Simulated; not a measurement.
# The GaAs/GaP superlattice along [001]: levels across the interface, part 3 of 3

Wanted: how the levels line up in the GaAs/GaP superlattice along [001].

DFT, LDA, plane-wave PAW, scalar-relativistic; PAW set soft_1.

So far, gap on the k-mesh (eV): step 3 (layer-resolved bands, DOS and potential) 0.697.

### Step 5. An end member: GaP

System of this step: GaP. The structure is tetragonal, space group I-4m2 (No. 119). The conventional cell has a = 3.998 Å, b = 3.998 Å, c = 5.227 Å, α = 90.00°, β = 90.00°, γ = 90.00°. Ga has 4 P at 2.39 Å nearest. Nearest to P lie 4 Ga at 2.39 Å. Farther neighbours are not listed.

input.yaml

```yaml
crystal:
  lattice:
    - [3.9977696088, 0.0, 0.0]
    - [0.0, 3.9977696088, 0.0]
    - [0.0, 0.0, 5.22698]
  atoms:
    - { symbol: Ga, position: [0.0, 0.0, 0.0] }
    - { symbol: P, position: [0.5, 0.0, 0.25] }
    - { symbol: Ga, position: [0.5, 0.5, 0.5] }
    - { symbol: P, position: [0.0, 0.5, 0.75] }
kpoints:
  mp_grid: { grid: [8, 8, 6] }
scf:
  occupations: { method: fermi_dirac, width: 0.02 }
  n_extra_bands: 8
hamiltonian:
  xc: lda
  pseudopotentials: { kind: paw, paw: { folder: soft_1 }, xc_functional: pbe }
output:
  forces: true
  stress: true
  write_potential: true
  volumetric_format: []
  dos:
    projected: true
    de: 0.05
    e_range: [-30, 12]
    nscf_kmesh: { grid: [12, 12, 10] }
```

Command:

```console
$ dft run input.yaml --threads 4 --pin off --max-ram 11264MiB --backend cpu --events-out ev --progress --plain --runs-dir out
```

The job ended after 8.8 s (4 threads of Arm Neoverse V2, shared host; peak memory 0.45 GiB; 34 s of CPU time).

This step gave:

```
free energy                                    : -8867.3837 eV
Fermi energy                                   : 7.079 eV
pressure                                       : -5.096 GPa
gap on the k-mesh                              : 0.7855 eV
share of occupied states in no projected shell : 0.0022 of the occupied states in the window
```

The DOS has structure finer than the step of the table below, so its rows give means over 1 eV, whole bins alone (the curve runs from -16.4 to 5.46 eV). Peaks (eV: height): total -14.8: 128; P 3p -6.5: 2.04, -2.5: 2.26, 2.5: 0.990, 4.1: 1.04; Ga 4p -2.5: 1.01, 2.5: 0.991, 4.1: 2.40, 5.2: 1.55; P 3s -14.9: 0.833, -9.8: 1.68, -6.5: 0.209, 2.5: 0.435; Ga 4s -10.5: 0.394, -6.5: 1.92, 2.5: 0.840.

Table of DOS by E, zero at the valence-band maximum; means over each step; values in states/eV/cell:

```
E (eV)    total    P 3p    Ga 4p     P 3s    Ga 4s    Ga 3d
   -15     20.0  0.0511   0.0213   0.0841  0.00492     19.8
   -14        0       0        0        0        0        0
   -13  0.00410  3.6e-5   1.9e-4  0.00209  0.00176        0
   -12    0.542  0.0195   0.0967    0.251    0.166  0.00644
   -11     1.39  0.0611    0.332    0.688    0.276   0.0307
   -10     2.04  0.0500    0.545     1.20    0.187   0.0569
    -9   0.0200  1.0e-4  0.00545   0.0135   2.7e-4   6.0e-4
    -8        0       0        0        0        0        0
    -7     1.12   0.496   0.0828   0.0421    0.487  0.00229
    -6     1.68   0.737    0.176    0.151    0.604  0.00639
    -5    0.614   0.277   0.0667   0.0947    0.168  0.00386
    -4     1.50   0.860    0.450   0.0700    0.105  0.00612
    -3     2.66    1.66    0.807   0.0659    0.108  0.00996
    -2     2.87    1.97    0.777   0.0385   0.0602   0.0133
    -1     1.47    1.11    0.312   0.0126   0.0179  0.00882
     0   0.0843  0.0706   0.0111   5.8e-4   6.0e-4   6.4e-4
     1    0.204  0.0427   0.0649   0.0295   0.0495   3.7e-4
     2     2.37   0.587    0.679    0.326    0.558  0.00373
     3     2.14   0.601    0.611    0.239    0.418  0.00277
     4     2.90   0.649     1.40    0.172    0.205  0.00271
```

Simulated valence spectra by photon energy, shown to 13 eV, since a deeper line would dwarf them at some energies; the 100 % can be that line's tail at the edge; this run's widths, added to any smearing of the DOS itself: Gaussian 0.1 eV, Lorentzian 0.2 eV plus 0.08 an eV of depth. Table of intensity by binding energy, zero at the valence-band maximum; values in % of the maximum within 13 eV:

```
binding energy (eV)  21.2 eV  40.8 eV  400 eV  1486.7 eV  9251.7 eV
                 -1     2.12     3.51    2.03       2.51       1.36
                  0     6.21     7.27    3.04       4.07       2.33
                  1     54.3     47.9    12.3       19.3       11.1
                  2     95.9     80.6    19.9       34.6       24.0
                  3     84.8     72.7    18.5       35.1       30.8
                  4     48.7     46.7    13.2       26.0       28.1
                  5     19.7     30.6    10.2       22.4       35.3
                  6     30.5     48.9    15.4       38.7       73.5
                  7     18.9     34.3    13.2       29.0       52.6
                  8     5.01     17.8    10.7       15.9       15.6
                  9     6.51     29.6    15.9       26.0       25.1
                 10     20.3     81.3    32.2       69.3       83.9
                 11     13.1     74.8    38.0       67.3       73.8
                 12        -     67.1    51.7       64.5       42.2
```

From the valence-band maximum. Planar mean, electrostatic potential against z:

z (Å), planar mean, electrostatic potential (eV) and a bar from the least value:
```
     0.00       2.42 ##############################
     0.15       2.08 #############################
     0.29       1.18 #########################
     0.44      -0.08 ###################
     0.58      -1.52 #############
     0.73      -2.87 ########
     0.87      -3.77 ####
     1.02      -4.24 ##
     1.16      -4.54 #
     1.31      -4.66 
     1.45      -4.54 #
     1.60      -4.24 ##
     1.74      -3.77 ####
     1.89      -2.87 ########
     2.03      -1.52 #############
     2.18      -0.08 ###################
     2.32       1.18 #########################
     2.47       2.08 #############################
     2.61       2.42 ##############################
     2.76       2.08 #############################
     2.90       1.18 #########################
     3.05      -0.08 ###################
     3.19      -1.52 #############
     3.34      -2.87 ########
     3.48      -3.77 ####
     3.63      -4.24 ##
     3.77      -4.54 #
     3.92      -4.66 
     4.07      -4.54 #
     4.21      -4.24 ##
     4.36      -3.77 ####
     4.50      -2.87 ########
     4.65      -1.52 #############
     4.79      -0.08 ###################
     4.94       1.18 #########################
     5.08       2.08 #############################
```

Recipe: projected DOS times atomic cross section and asymmetry factor (unpolarised light, 90° from the beam), occupied states only, Fermi edge at 300 K, a Lorentzian width of 0.2 eV growing by 0.08 eV per eV of binding energy, and a resolution of 0.1 eV. Curves are cut 10 eV under the photon energy, above any shell that the free atom's threshold puts out of reach, or at the lower edge of the window: 11.2 eV at 21.2 eV, 16.5 eV at 40.8 eV, 16.5 eV at 400 eV, 16.5 eV at 1486.7 eV and 16.5 eV at 9251.7 eV. Matrix elements of the solid and inelastic losses aren't modelled, nor non-dipole terms, which matter above 3 keV.

How the area divides among the shells (%):

```
shell  21.2 eV  40.8 eV  400 eV  1486.7 eV  9251.7 eV
Ga 4s      0.4      2.2     0.8        4.3       38.0
Ga 4p     29.5      1.6     0.6        2.5        5.5
Ga 3d      0.0     75.2    93.9       83.0       25.6
 P 3s      4.0      8.7     1.9        6.8       28.6
 P 3p     66.1     12.3     2.8        3.4        2.2
```

### Step 6. What came out

What this shows: No offset is given: the bulk runs kept a spacing along [001] that differs by 2.0 % from that of the relaxed layers, so they aren't the layers' strain state. A full set of core levels wasn't obtained in this session. At 21.2 eV the valence spectrum has its highest listed peaks within 10.8 eV at 2.3 eV (As 4p) and 6.6 eV (As 4p). At 1486.7 eV the valence spectrum has its highest listed peaks within 13 eV at 2.6 eV (mixed, As 4p leading), 6.6 eV (Ga 4s) and 10.8 eV (mixed, As 4s leading), and the deeper Ga 3d line at 15.0 eV is higher still (without the spin–orbit splitting that a measurement shows). The shell named is the one with most of the intensity, cross sections included, not always the one with most states there. In the main run, from 1486.7 eV towards hard X-rays the As 4s share grows by 28 points, as its cross section falls more slowly with photon energy than those of the shells it gains on. Semilocal functionals put filled localised shells such as Ga 3d too near the top of the filled states.

[Logs are printed without paths, hosts, clocks, repeated set-up lines and the standing remarks that a program may print on its own settings, such as how far it seeks lower states.]

[Hosts, paths, dates, database ids (printed as entryN), source tags and the programs' standing remarks are cut or masked in the printed files.]

[Maps of the electrostatic potential energy from the program leave out the sawtooth potential of an applied field or a dipole correction, so their vacuum need not be flat; work functions include it.]
